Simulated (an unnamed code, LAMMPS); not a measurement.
# Water on Au(111) at 330 K (135 atoms): support functions against a reference

Aim: test how closely localised support functions follow the reference on water on Au(111) at 330 K (135 atoms), and at what cost. A setting counts as converged where the r.m.s. difference of forces stays under 1 % of the r.m.s. force.

Program: the unnamed code. Level of theory: Kohn-Sham DFT, PBE+D3(BJ), PAW (set soft_2, large core), plane waves. Results are calculated unless marked as measured.

## 1. Starting point

The cell holds 135 atoms: 36 Au, 33 O and 66 H. Cell: a = 8.655 Å, b = 9.994 Å, c = 18.758 Å, α = 90.0°, β = 90.0°, γ = 90.0°. It derives from Au (Au(111), 3 layers of 3 x 4 atoms, a = 4.08 A). 33 H2O placed at random, at 0.997 g/cm³, on a fixed slab of Au(111), 3 layers of 3 x 4 atoms, a = 4.08 Å, filling the gap to the slab's periodic image; overlaps pushed apart, then 10 ps at 400 K with 12-6 metals of Heinz, Vaia, Farmer and Naik (J. Phys. Chem. C 112, 17281 (2008)); SPC/E water (Berendsen, Grigera and Straatsma, J. Phys. Chem. 91, 6269 (1987)). Snapshot after 20 ps at 330 K and fixed volume. Regions: solid, 36 atoms (36 Au); liquid, 99 atoms (33 O and 66 H).

What the set-up can't give: The network of contacts between molecules at the start is that of the classical potential that made the cell, and needn't be the one that DFT or experiment would give. Spin–orbit coupling is left out, which matters for the levels of the heavy elements.

## 2. How the cell was made

A classical potential makes the cell.

This step: classical MD, 12-6 metals of Heinz, Vaia, Farmer and Naik (J. Phys. Chem. C 112, 17281 (2008)); SPC/E water (Berendsen, Grigera and Straatsma, J. Phys. Chem. 91, 6269 (1987)) (LAMMPS 22 Jul 2025 - Update 4).

Contents of in.lmp:

```
# water on Au(111)
units real
atom_style full
boundary p p p
bond_style harmonic
angle_style harmonic
dihedral_style opls
improper_style harmonic
special_bonds lj 0 0 0.5 coul 0 0 0.75
read_data data.lmp
group solid id <= 36
group liq subtract all solid
fix hold solid setforce 0 0 0
neigh_modify exclude group solid solid
neigh_modify delay 0 every 1 check yes one 4000
comm_modify cutoff 12.0
timestep 0.5
thermo_style custom step time temp pe press density
compute tl liq temp
thermo_modify temp tl
thermo_modify norm yes
# push overlapping molecules apart
pair_style soft 2.6
pair_coeff * * 0.0
variable a equal ramp(1,60)
fix ad all adapt 1 pair soft a * * v_a
velocity liq create 400 680393 mom yes dist gaussian
fix lim liq nve/limit 0.03
fix lan liq langevin 400 400 50 680394 zero yes
thermo 1000
run 3000 post no
unfix ad
pair_style lj/cut/coul/long 7.8
pair_modify mix arithmetic
# [... 22 lines left out ...]
compute msd liq msd com yes
thermo 5000
fix md liq nvt temp 330 330 100
run 20000 post no
print "== T330: mean square displacement over the hold $(c_msd[4]:%.2f) A^2"
unfix md
uncompute msd
write_dump all custom T330.dump id type xs ys zs modify sort id
```

Run with:

```console
$ lmp -in in.lmp -log none -nocite
```

Numbers of over 12 decimals in the logs are rounded to 6 here.

The log of the run:

```text
LAMMPS (22 Jul 2025 - Update 4)
Reading data file ...
  orthogonal box = (0 0 0) to (8.65499 9.99392 18.7584)
  135 atoms
  orthogonal box = (0 0 0) to (8.65499 9.99392 18.7584)
  66 bonds
  33 angles
WARNING: Temperature for thermo pressure is not for group all
   Step          Time           Temp          PotEng         Press         Density
         0   0              400            0.1774445      6012.0855      7.8652265
      1000   500            417.75435      0.52422536     16884.645      7.8652265
      2000   1000           356.5631       0.56466546     24940.446      7.8652265
      3000   1500           402.31566      0.54428179     20307.414      7.8652265
PPPM initialization ...
  G vector (1/distance) = 0.3513721
  grid = 8 8 12
  estimated relative force accuracy = 4.2059758e-05
[... 21 lines left out ...]
      2000   1000           585.63492     -3.1999748      7419.1151      7.8652265
[... 5 lines left out ...]
WARNING: Neighbor exclusions used with KSpace solver may give inconsistent Coulombic energies
   Step          Time           Temp          PotEng         Press         Density
[... 4 lines left out ...]
WARNING: Neighbor exclusions used with KSpace solver may give inconsistent Coulombic energies
   Step          Time           Temp          PotEng         Press         Density
[... 2 lines left out ...]
     25000   24000          337.26009     -3.210788      -4809.4878      7.8652265
     30000   29000          339.862       -3.0015685     -3204.0316      7.8652265
     35000   34000          328.50843     -3.0489495     -3462.484       7.8652265
     37000   36000          368.18677     -3.1272753     -2851.2065      7.8652265
== T330: mean square displacement over the hold 13.06 A^2
```

The input also reads data.lmp (atoms, bonds and types; not printed here).

## 3. Plane-wave single point

The first run uses the default basis; a harder plane-wave run follows as the reference for the support functions.

Contents of input.yaml:

```yaml
crystal:
  lattice:
    - [8.65499, 0.0, 0.0]
    - [0.0, 9.99392, 0.0]
    - [0.0, 0.0, 18.7584]
  atoms:
    - { symbol: Au, position: [0.16667, 0.08333, 0.0] }
    - { symbol: Au, position: [0.5, 0.08333, 0.0] }
    - { symbol: Au, position: [0.83333, 0.08333, 0.0] }
    - { symbol: Au, position: [0.0, 0.33333, 0.0] }
    - { symbol: Au, position: [0.33333, 0.33333, 0.0] }
    - { symbol: Au, position: [0.66667, 0.33333, 0.0] }
    - { symbol: Au, position: [0.16667, 0.58334, 0.0] }
    - { symbol: Au, position: [0.5, 0.58334, 0.0] }
    - { symbol: Au, position: [0.83333, 0.58334, 0.0] }
    - { symbol: Au, position: [0.0, 0.83334, 0.0] }
    - { symbol: Au, position: [0.33333, 0.83334, 0.0] }
    - { symbol: Au, position: [0.66667, 0.83334, 0.0] }
    - { symbol: Au, position: [0.0, 0.16667, 0.12558] }
    - { symbol: Au, position: [0.33333, 0.16667, 0.12558] }
    - { symbol: Au, position: [0.66667, 0.16667, 0.12558] }
    - { symbol: Au, position: [0.16667, 0.41666, 0.12558] }
    - { symbol: Au, position: [0.5, 0.41666, 0.12558] }
    - { symbol: Au, position: [0.83333, 0.41666, 0.12558] }
    - { symbol: Au, position: [0.0, 0.66666, 0.12558] }
    - { symbol: Au, position: [0.33333, 0.66666, 0.12558] }
    - { symbol: Au, position: [0.66667, 0.66666, 0.12558] }
    - { symbol: Au, position: [0.16667, 0.91667, 0.12558] }
    - { symbol: Au, position: [0.5, 0.91667, 0.12558] }
    - { symbol: Au, position: [0.83333, 0.91667, 0.12558] }
    - { symbol: Au, position: [0.0, 0.0, 0.25115] }
    - { symbol: Au, position: [0.33333, 0.0, 0.25115] }
    - { symbol: Au, position: [0.66667, 0.0, 0.25115] }
    - { symbol: Au, position: [0.16667, 0.25, 0.25115] }
    - { symbol: Au, position: [0.5, 0.25, 0.25115] }
    - { symbol: Au, position: [0.83333, 0.25, 0.25115] }
    - { symbol: Au, position: [0.0, 0.5, 0.25115] }
    - { symbol: Au, position: [0.33333, 0.5, 0.25115] }
    [... 97 atom lines left out ...]
    - { symbol: O, position: [0.22013, 0.98881, 0.84828] }
    - { symbol: H, position: [0.13909, 0.02087, 0.88223] }
    - { symbol: H, position: [0.22956, 0.05348, 0.80784] }
    - { symbol: O, position: [0.9471, 0.15511, 0.3923] }
    - { symbol: H, position: [0.93831, 0.05545, 0.39472] }
    - { symbol: H, position: [0.05181, 0.18312, 0.40918] }
kpoints:
  mp_grid: { grid: [2, 2, 1] }
hamiltonian:
  xc: pbe
  dispersion: d3bj
  pseudopotentials: { kind: paw, core: large }
scf:
  occupations: { method: fermi_dirac, width: 0.025 }
output:
  forces: true
  stress: true
  populations: intrinsic
  dos:
    method: { smearing: { sigma: 0.15 } }
    de: 0.1
    projected:
      site_lists:
        Au: [Au]
        H: [H]
        O: [O]
        solid: [0, 1, 2, 3, 4, 5, 6, 7, 8, 9, 10, 11, 12, 13, 14, 15, 16, 17, 18, 19, 20, 21, 22, 23, 24, 25, 26, 27, 28, 29, 30, 31, 32, 33, 34, 35]
  eigenvalues: true
  write_density: true
  write_potential: true
  volumetric_format: npy
```

Run with:

```console
$ dft run input.yaml --threads 8 --pin off --max-ram 15872MiB --backend cpu --events-out ev --progress --plain --runs-dir out
```

The log of the run:

```text
Engine: dft, aarch64-unknown-linux-gnu
Pseudopotentials: kind: paw
Pseudopotential: Au, paw, valence charge 11, recommended cutoff 420 eV (normal), Au.paw#standard-large-core
Pseudopotential: O, paw, valence charge 6, recommended cutoff 420 eV (normal), O.paw
Pseudopotential: H, paw, valence charge 1, recommended cutoff 420 eV (normal), H.paw
[... 5 lines on functional and potentials left out ...]
Crystal: 135 atoms, lattice volume = 1622.551 Å³
Basis set: ecut = 420 eV, 31747 PW (Γ), exchange–correlation on 120×144×256 points (8 copies of the dense FFT grid, shifted against one another)
Bands: 465, of which v1, the nominal top of the filled ones, is band 330 counted from 1 (329 counted from 0)
Symmetry: 1 space group operations
Space group: P1 (ITA 1), of the structure as read, at distance tolerance 1.2e-4 Å
k-points: 4
[... 7 lines on functional and potentials left out ...]
Initial density: superposition of atomic densities (chi_scale 0.1, normalization cell), built separately for each of the 27 bonded fragments (scf.initial_density.interfragment_charge_transfer: auto; true builds it for the cell as a whole; a typed value also counts as a typed key of the start: scf.initial_density.chi_scale says what that changes, if anything)
Initial wavefunctions: pseudopotential atomic-orbital guess
Functional: x = pbe(κ = 0.804, μ = 0.219515), c = pbe(β = 0.066725)
SCF iter   1: F=—  HF=-401457.673580 eV  |F-HF|=—  |Δ(HF+E_count)|=         —  Δρ=8.98e-2  dr2=2.36e2  ethr=3.10e-3  ⟨swp⟩=6.0  Hψ=8269  notcnv=0  defer=285
preconditioner: auto → LDOS  [insulator: Δε(μ)=0.094 eV  Ē_g=13.282 eV  σ=0.025 eV  W_gap=0.72  n_scr=354 (ndim 8)  ℏωp=23.7 eV  f_vac=0.123  D(μ)=8.05/eV (n_scr^D=20)  ε∞_Penn≈4.2  β→1.0]
SCF iter   2: F=—  HF=-401503.554353 eV  |F-HF|=—  |Δ(HF+E_count)|=    4.59e1  Δρ=1.58e-1  dr2=4.20e2  ethr=3.10e-3  ⟨swp⟩=4.0  Hψ=4820  notcnv=0  defer=499
SCF iter   3: F=—  HF=-401417.985551 eV  |F-HF|=—  |Δ(HF+E_count)|=    8.56e1  Δρ=4.23e-2  dr2=2.38e1  ethr=3.10e-3  ⟨swp⟩=3.5  Hψ=3681  notcnv=0  defer=483
SCF iter   4: F=—  HF=-401417.867154 eV  |F-HF|=—  |Δ(HF+E_count)|=   1.18e-1  Δρ=5.74e-2  dr2=1.50e2  ethr=3.10e-3  ⟨swp⟩=2.5  Hψ=3467  notcnv=0  defer=501  recentre
SCF iter   5: F=—  HF=-401412.435164 eV  |F-HF|=—  |Δ(HF+E_count)|=    5.43e0  Δρ=5.88e-3  dr2=2.31e0  ethr=3.10e-3  ⟨swp⟩=2.0  Hψ=3009  notcnv=0  defer=491
SCF iter   6: F=—  HF=-401412.238705 eV  |F-HF|=—  |Δ(HF+E_count)|=   1.96e-1  Δρ=5.27e-3  dr2=1.12e0  ethr=3.49e-4  ⟨swp⟩=2.0  Hψ=2930  notcnv=0  defer=492
SCF iter   7: F=—  HF=-401412.187428 eV  |F-HF|=—  |Δ(HF+E_count)|=   5.13e-2  Δρ=4.12e-3  dr2=8.27e-1  ethr=1.70e-4  ⟨swp⟩=2.0  Hψ=2554  notcnv=0  defer=499
SCF iter   8: F=—  HF=-401412.107773 eV  |F-HF|=—  |Δ(HF+E_count)|=   7.97e-2  Δρ=3.51e-3  dr2=5.47e-1  ethr=1.25e-4  ⟨swp⟩=1.0  Hψ=2140  notcnv=0  defer=499
SCF iter   9: F=—  HF=-401412.060711 eV  |F-HF|=—  |Δ(HF+E_count)|=   4.71e-2  Δρ=3.24e-3  dr2=4.24e-1  ethr=8.29e-5  ⟨swp⟩=1.0  Hψ=1361  notcnv=0  defer=499
SCF iter  10: F=—  HF=-401412.018487 eV  |F-HF|=—  |Δ(HF+E_count)|=   4.22e-2  Δρ=2.71e-3  dr2=3.17e-1  ethr=6.43e-5  ⟨swp⟩=1.0  Hψ=2140  notcnv=0  defer=499
[...]
SCF iter  12: F=—  HF=-401411.912603 eV  |F-HF|=—  |Δ(HF+E_count)|=   4.65e-2  Δρ=1.09e-3  dr2=4.93e-2  ethr=2.54e-5  ⟨swp⟩=2.0  Hψ=2210  notcnv=0  defer=499
SCF iter  13: F=—  HF=-401411.892196 eV  |F-HF|=—  |Δ(HF+E_count)|=   2.04e-2  Δρ=3.12e-4  dr2=1.96e-3  ethr=7.46e-6  ⟨swp⟩=2.0  Hψ=2579  notcnv=0  defer=499
SCF iter  14: F=—  HF=-401411.891814 eV  |F-HF|=—  |Δ(HF+E_count)|=   3.82e-4  Δρ=1.32e-4  dr2=5.08e-4  ethr=2.97e-7  ⟨swp⟩=2.0  Hψ=3339  notcnv=0  defer=499
SCF iter  15: F=—  HF=-401411.891771 eV  |F-HF|=—  |Δ(HF+E_count)|=   4.28e-5  Δρ=8.46e-5  dr2=2.03e-4  ethr=7.70e-8  ⟨swp⟩=2.0  Hψ=2649  notcnv=0  defer=499
SCF iter  16: F=—  HF=-401411.891710 eV  |F-HF|=—  |Δ(HF+E_count)|=   6.07e-5  Δρ=5.15e-5  dr2=6.70e-5  ethr=3.08e-8  ⟨swp⟩=2.0  Hψ=2658  notcnv=0  defer=499
SCF iter  17: F=—  HF=-401411.890944 eV  |F-HF|=—  |Δ(HF+E_count)|=   7.66e-4  Δρ=2.12e-5  dr2=1.20e-5  ethr=1.01e-8  ⟨swp⟩=2.0  Hψ=2633  notcnv=0  defer=499
SCF iter  18: F=—  HF=-401411.890945 eV  |F-HF|=—  |Δ(HF+E_count)|=   9.19e-7  Δρ=1.25e-5  dr2=3.85e-6  ethr=1.81e-9  ⟨swp⟩=2.0  Hψ=2633  notcnv=0  defer=499
SCF iter  19: F=—  HF=-401411.890945 eV  |F-HF|=—  |Δ(HF+E_count)|=   5.30e-9  Δρ=6.14e-6  dr2=9.64e-7  ethr=5.84e-10  ⟨swp⟩=2.0  Hψ=2654  notcnv=0  defer=499
SCF iter  20: F=—  HF=-401411.890945 eV  |F-HF|=—  |Δ(HF+E_count)|=   1.28e-7  Δρ=3.32e-6  dr2=2.78e-7  ethr=1.46e-10  ⟨swp⟩=2.0  Hψ=2649  notcnv=0  defer=499
SCF iter  21: F=-401411.890945 eV  HF=-401411.890945 eV  |F-HF|=5.91e-8  |Δ(HF+E_count)|=   2.09e-8  Δρ=1.82e-6  dr2=7.77e-8  ethr=1.52e-11  ⟨swp⟩=20.5  Hψ=17436  notcnv=0
SCF 1 converged in 21 iterations: F = -401411.890945 eV  dr2 = 7.77e-8
  greatest PAW one-centre occupation: 0.896 electrons in one spin orbital (limit 2), on the Au atom at site 34 (counted from 0), in its partial waves of l = 2
WARN: The input density's exchange-correlation potential varies sharply where the density is thin. Do not read a vacuum level from v_tot or v_xc, or from such a field of the output density. On a cell that repeats whose density bears no net charge and no dipole along the vacuum's axis use v_es (v_loc + v_h of the components); [...]
SCF converged after 21 iterations
Free energy (F): -401411.890945 eV
Harris-Foulkes:  -401411.890945 eV  (|F-HF|=5.91e-8)
Internal energy: -401411.833631 eV  (E = F + TS)
E sigma→0 (E₀):  -401411.862288 eV
Entropy (-TS):   -0.057313 eV (-0.425 meV/atom)
Fermi energy:    5.909259 eV
--- Per-component energies (eV) ---
  E_band       = -256.891876
  E_kinetic    = 19107.697024
  E_local      = -108976.424136  (includes V_loc(G=0)·N_el)
  E_nonlocal   = 9486.846763
  E_hartree    = 47381.816081
  E_xc         = -14030.306666
  E_vxc        = -9020.334899  (∫ρ·V_xc dr)
  E_paw        = -351099.593932  (= ΣΔE_a)
  E_vpaw       = -5618.328130  (= ΣTr[D̂ρ^β])
  E_aug_tail   = 0.017228  (compensation charges beyond the density's cutoff)
  E_ewald      = -3258.784413
  E_disp       = -23.101580  (pairwise vdW)
  E_smearing   = -0.057313  (= −TS)
  E_closure    = 0.000000  (closes the sum)
  Σ components = -401411.890945   (vs F -401411.890945, Δ=0.00e0)
--- Forces (eV/Å), atoms counted from 1 ---
  atom   1  Au    -0.05281794     0.11652265    -0.00094972
  atom   2  Au    -0.00840280    -0.01022664    -0.10960754
  atom   3  Au     0.03166166    -0.01079424    -0.27258973
  atom   4  Au    -0.10020941    -0.06526868    -0.15664739
  atom   5  Au    -0.13509961    -0.16049737     0.22788039
  atom   6  Au     0.15221438     0.01910650    -0.10804331
  atom   7  Au     0.02968868     0.05451910    -0.08823346
  atom   8  Au     0.03870153     0.05625957    -0.25467493
  atom   9  Au    -0.03085440    -0.16793126    -0.09283790
  atom  10  Au     0.05278214     0.10061744    -0.06752204
  atom  11  Au     0.00717426    -0.08550829    -0.14779310
  atom  12  Au    -0.11498265     0.08396893     0.05251754
  atom  13  Au     0.00716207     0.01274488    -0.02185842
  atom  14  Au    -0.00426580    -0.00592568     0.02223495
[...]
atom 134  H      0.18224844     0.60913020    -0.02464791
  atom 135  H      0.06861881    -0.12591675     0.03967211
  max |Σ_I F_I| component: 3.38e-5 eV/Å
--- Stress (GPa, compression-positive) ---
       -2.667808       0.343022       0.324260
        0.343022      -3.288649      -0.126102
        0.324260      -0.126102       1.371021
  P = ⅓ Tr σ = -1.5285 GPa (-15.285 kbar)
--- Band table (eV) ---
  k-point 0: bands = ["-16.0138", "-15.7234", "-15.6269", "-15.5963", [... 449 levels ...], "15.4307", "15.4579", "15.4904", "15.5284", "15.5543", "15.6487", "15.7090", "15.7383", "15.7465", "15.8262", "15.9127", "15.9178"]
[...]
--- intrinsic populations: 135 sites ---
  site symbol       q [e]
     0     Au     11.0130
     1     Au     11.0115
     2     Au     11.0089
[...]
134      H      0.6268
  spilling = 0.000000 (of n_electrons = 660.000000)
```

Wall time 1.7 min (8 threads of Arm Neoverse V2, shared host); peak memory 12 GiB; 13 min of CPU time.

The program notes that potentials were chosen by core size and the exchange-correlation potential is rough where the density is thin.

Read from the output:

```yaml
free_energy: -401411.8909 eV
free_energy_per_atom: -2973.4214 eV/atom
scf_cycles: 21
pressure: -1.528 GPa
r_m_s_force_component: 0.4545 eV/Å
longest_force: 1.498 eV/Å
fermi_energy: 5.909 eV
levels_partly_filled_by_over_2_per_cent: 11
```

The r.m.s. force component of 0.45 eV/Å and the pressure of -1.5 GPa set the scale for the differences below.

## 4. Plane waves at 750 eV (750 eV)

The grid of the support functions holds more waves than the default cutoff, so they are judged against a harder plane-wave run.

input.yaml, the sections that differ from step 3:

```yaml
output:
  forces: true
  eigenvalues: true
basis:
  ecutwfc: "750 eV"
# crystal, kpoints, hamiltonian, scf: as in step 3
```

The log of the run:

```text
[...]
Crystal: 135 atoms, lattice volume = 1622.551 Å³
Basis set: ecut = 750 eV, 75705 PW (Γ), exchange–correlation on 160×180×360 points (8 copies of the dense FFT grid, shifted against one another)
Bands: 465, of which v1, the nominal top of the filled ones, is band 330 counted from 1 (329 counted from 0)
Symmetry: 1 space group operations
[...]
k-points: 4
[...]
SCF iter   1: F=—  HF=-401458.309766 eV  |F-HF|=—  |Δ(HF+E_count)|=         —  Δρ=9.00e-2  dr2=2.37e2  ethr=3.10e-3  ⟨swp⟩=6.0  Hψ=8821  notcnv=0  defer=313
[...]
SCF iter   5: F=—  HF=-401413.064579 eV  |F-HF|=—  |Δ(HF+E_count)|=    5.75e0  Δρ=5.93e-3  dr2=2.37e0  ethr=3.10e-3  ⟨swp⟩=2.0  Hψ=2758  notcnv=0  defer=489
SCF iter   6: F=—  HF=-401412.835465 eV  |F-HF|=—  |Δ(HF+E_count)|=   2.29e-1  Δρ=5.27e-3  dr2=1.16e0  ethr=3.59e-4  ⟨swp⟩=2.0  Hψ=2969  notcnv=0  defer=163
automatic band count: iteration 6 solves 382 bands in place of 465: the levels show a gap, and the empty bands left out lie too high to hold charge; the band table lists the bands solved (type scf.n_extra_bands for more)
SCF iter   7: F=—  HF=-401412.773522 eV  |F-HF|=—  |Δ(HF+E_count)|=   6.19e-2  Δρ=4.20e-3  dr2=8.52e-1  ethr=1.76e-4  ⟨swp⟩=2.0  Hψ=2579  notcnv=0  defer=167
SCF iter   8: F=—  HF=-401412.685965 eV  |F-HF|=—  |Δ(HF+E_count)|=   8.76e-2  Δρ=3.55e-3  dr2=5.59e-1  ethr=1.29e-4  ⟨swp⟩=1.0  Hψ=1760  notcnv=0  defer=167
[...]
SCF iter  20: F=—  HF=-401412.465352 eV  |F-HF|=—  |Δ(HF+E_count)|=   1.29e-7  Δρ=2.88e-6  dr2=2.44e-7  ethr=1.53e-10  ⟨swp⟩=2.0  Hψ=2658  notcnv=0  defer=167
SCF iter  21: F=-401412.465352 eV  HF=-401412.465352 eV  |F-HF|=3.38e-8  |Δ(HF+E_count)|=   3.29e-8  Δρ=1.34e-6  dr2=4.41e-8  ethr=1.52e-11  ⟨swp⟩=14.5  Hψ=7866  notcnv=0
SCF 1 converged in 21 iterations: F = -401412.465352 eV  dr2 = 4.41e-8
[...]
SCF converged after 21 iterations
Free energy (F): -401412.465352 eV
[...]
Internal energy: -401412.407951 eV  (E = F + TS)
E sigma→0 (E₀):  -401412.436651 eV
Entropy (-TS):   -0.057401 eV (-0.425 meV/atom)
Fermi energy:    5.908406 eV
[...]
Σ components = -401412.465352   (vs F -401412.465352, Δ=0.00e0)
--- Forces (eV/Å), atoms counted from 1 ---
  atom   1  Au    -0.05276175     0.11642096    -0.00074564
  atom   2  Au    -0.00830983    -0.01018958    -0.10927871
  atom   3  Au     0.03170336    -0.01086515    -0.27191919
  atom   4  Au    -0.10017918    -0.06526666    -0.15636904
[...]
atom 135  H      0.05296549    -0.13135656     0.03446904
  max |Σ_I F_I| component: 8.08e-5 eV/Å
--- Band table (eV) ---
[...]
```

Wall time 2.6 min (8 threads); peak memory 10 GiB; 20 min of CPU time.

The program notes that it cut back its work space to fit the memory limit.

Forces differ from the reference by 9.0 meV/Å r.m.s., 2.0 % of their size, over a tolerance of 1 %; the energy by -4.3 meV/atom. It took 2.6 min and 21 cycles; the reference's time can't be set against it, since the two runs asked for unlike analyses. This is the tighter run, so the reference isn't converged in this setting (nor is this run shown to be).

(Part 1 of 3 ends here.)

[Logs are printed without paths, hosts, clocks, repeated set-up lines and the standing remarks that a program may print on its own settings, such as how far it seeks lower states.]

[Hosts, paths, dates, database ids (printed as entryN), source tags and the programs' standing remarks are cut or masked in the printed files.]
